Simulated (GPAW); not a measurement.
Consider AlAs (F-43m).

```cif
data_structure
_symmetry_space_group_name_H-M 'P 1'
_symmetry_Int_Tables_number 1
_cell_length_a 4.0028
_cell_length_b 4.0028
_cell_length_c 4.0028
_cell_angle_alpha 60.000
_cell_angle_beta 60.000
_cell_angle_gamma 60.000
_cell_volume 45.35
loop_
_atom_site_label
_atom_site_type_symbol
_atom_site_fract_x
_atom_site_fract_y
_atom_site_fract_z
_atom_site_occupancy
As1 As 0.75000 0.75000 0.75000 1
Al2 Al 0.00000 0.00000 0.00000 1
```

Absorber: atom 1, with 4 Al at 2.45 Å (tetrahedral, site symmetry -43m). Method: GPAW, PBE, full core hole (charged cell), 8-atom cell with 5.7 Å between holes, 4×4×4 k points, dipole transitions, Gaussian full width 2.14 eV up to 4 eV, rising linearly to 3.5 eV at 25 eV.

What does the As K edge look like?

Main maxima up to 29 eV above the zero (height): 4.2 eV (1.37), 6.6 eV (1.38), 12.8 eV (1.02), 17.2 eV (0.96), 20.4 eV (0.95) and 25.6 eV (1.13). A K edge sees empty p states on the absorber. 

The As K spectrum (energy from the lowest empty level; intensity scaled to a mean of 1 over the first 20 eV):

```tsv
E (eV)	intensity
-2.00	0.00
-1.25	0.01
-0.50	0.07
0.25	0.26
1.00	0.59
1.75	0.90
2.50	1.06
3.25	1.21
4.00	1.36
4.75	1.33
5.50	1.28
6.25	1.36
7.00	1.35
7.75	1.19
8.50	1.07
9.25	0.98
10.00	0.86
10.75	0.81
11.50	0.88
12.25	0.99
13.00	1.01
13.75	0.94
14.50	0.86
15.25	0.85
16.00	0.90
16.75	0.95
17.50	0.95
18.25	0.93
19.00	0.92
19.75	0.94
20.50	0.95
21.25	0.92
22.00	0.86
22.75	0.83
23.50	0.89
24.25	1.00
25.00	1.10
25.75	1.12
26.50	1.04
27.25	0.89
28.00	0.74
28.75	0.62
29.50	0.56
```

The script folds with a Gaussian, whereas the core hole's own line is a Lorentzian, so the onset is too steep and the first peak too high. The holes are only 5.7 Å apart, so the shape is probably not converged with cell size; no larger cell was run here. Lifetime broadening is put in by hand, and intensities beyond about 20 eV depend on it and on the partial waves. The structure is a published determination, not relaxed.

Run times and hardware (GPAW, PBE, AlAs, cutoff 430 eV), all on 4 MPI ranks of Intel Xeon Platinum 8375C at 2.90GHz (Ice Lake), shared host:

| run | atoms | k-mesh | spectrum's k-mesh | empty bands | core hole | wall time |
| --- | --- | --- | --- | --- | --- | --- |
| SCF | 2 | 8×8×8 | – | – | – | 4.8 s |
| core-level spectrum | 8 | 3×3×3 | 4×4×4 | 111 | FCH | 24 s |

[Banner, clock and machine lines of the logs are left out without a mark of their own.]

[Logs are printed without paths, hosts, clocks, repeated set-up lines and the standing remarks that a program may print on its own settings, such as how far it seeks lower states.]

[Hosts, paths, dates, database ids (printed as entryN), source tags and the programs' standing remarks are cut or masked in the printed files.]

[Lists of maxima count a maximum above −3 eV only where it reaches 4 % of the highest in the window and stands out from its surroundings by 2 % of it (1.5 % where it reaches 55 %); shoulders and weaker maxima are passed over, and of the rest the first, up to two pre-edge ones and the few strongest are named.]
